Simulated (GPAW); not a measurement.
Two runs on ZnGeAs2 (I-42d).

The database entry behind the starting cell differs from later determinations by our own check (old inner coordinate), so it need not match the best structure at ambient conditions.

```xyz
8
Lattice="-2.8350 2.8350 5.5750 2.8350 -2.8350 5.5750 2.8350 2.8350 -5.5750" Properties=species:S:1:pos:R:3 pbc="T T T"
Zn    0.0000    0.0000    0.0000
Zn    0.0000    2.8350    2.7875
Ge    0.0000    0.0000    5.5750
Ge    2.8350    0.0000    2.7875
As    1.4969    1.4175    1.3938
As    1.4175    4.1731   -1.3937
As    1.3381    1.4175    6.9688
As    1.4175   -1.3381    4.1812
```

The cell and positions come from the Crystallography Open Database and are kept as given unless a step says otherwise.

The first (GPAW, one-shot HSE06 on LDA, PAW, 4×4×4 mesh, static) moved the gap on the mesh from 0.16 eV to 1.04 eV.

**Question.** What gap does the second give (GPAW, G0W0 on LDA, PAW, 4×4×4 mesh, 382 bands, screening to 96 eV, Godby-Needs plasmon pole)?

1.17 eV, that is +0.13 eV from the first. The hybrid holds a fixed share of exchange, while G0W0 computes the screening of this system.

These stock PAW sets were not made for GW; the filled d or f shell of As and Ge lies in the frozen core, which bears on start and correction.

In the G0W0 run levels were corrected at 1 k point alone, so a gap called «on the mesh» is the least over those, and an edge elsewhere would be missed.

Wall times in the study that this comes from, which may hold more runs than are used here (GPAW, ZnGeAs2, 8 atoms, cutoff 600 eV), all on 8 MPI ranks of Arm Neoverse V2, shared host:

| run | level | k-mesh | bands | screening cutoff | frequencies | wall time |
| --- | --- | --- | --- | --- | --- | --- |
| SCF | LDA | 6×6×6 | – | – | – | 2.2 min |
| states at fixed density | LDA | 4×4×4 | 833 | – | – | 8.9 min |
| G0W0 | LDA | 4×4×4 | 382 | 96 eV | plasmon pole | 20 min |
| hybrid levels | HSE06 on LDA | 4×4×4 | – | – | – | 6.5 s |

Each time is that of one step. Some steps read the files of earlier runs, which need not all be listed here.

[Paths, hosts, dates, memory and timing lines, banners, echoed tables and standing remarks are left out of the program output.]

[Logs are printed without paths, hosts, clocks, repeated set-up lines and the standing remarks that a program may print on its own settings, such as how far it seeks lower states.]

[Runs of the session that timed out or met a known fault of the program may be left out.]

[Hosts, paths, dates, database ids (printed as entryN), source tags and the programs' standing remarks are cut or masked in the printed files.]
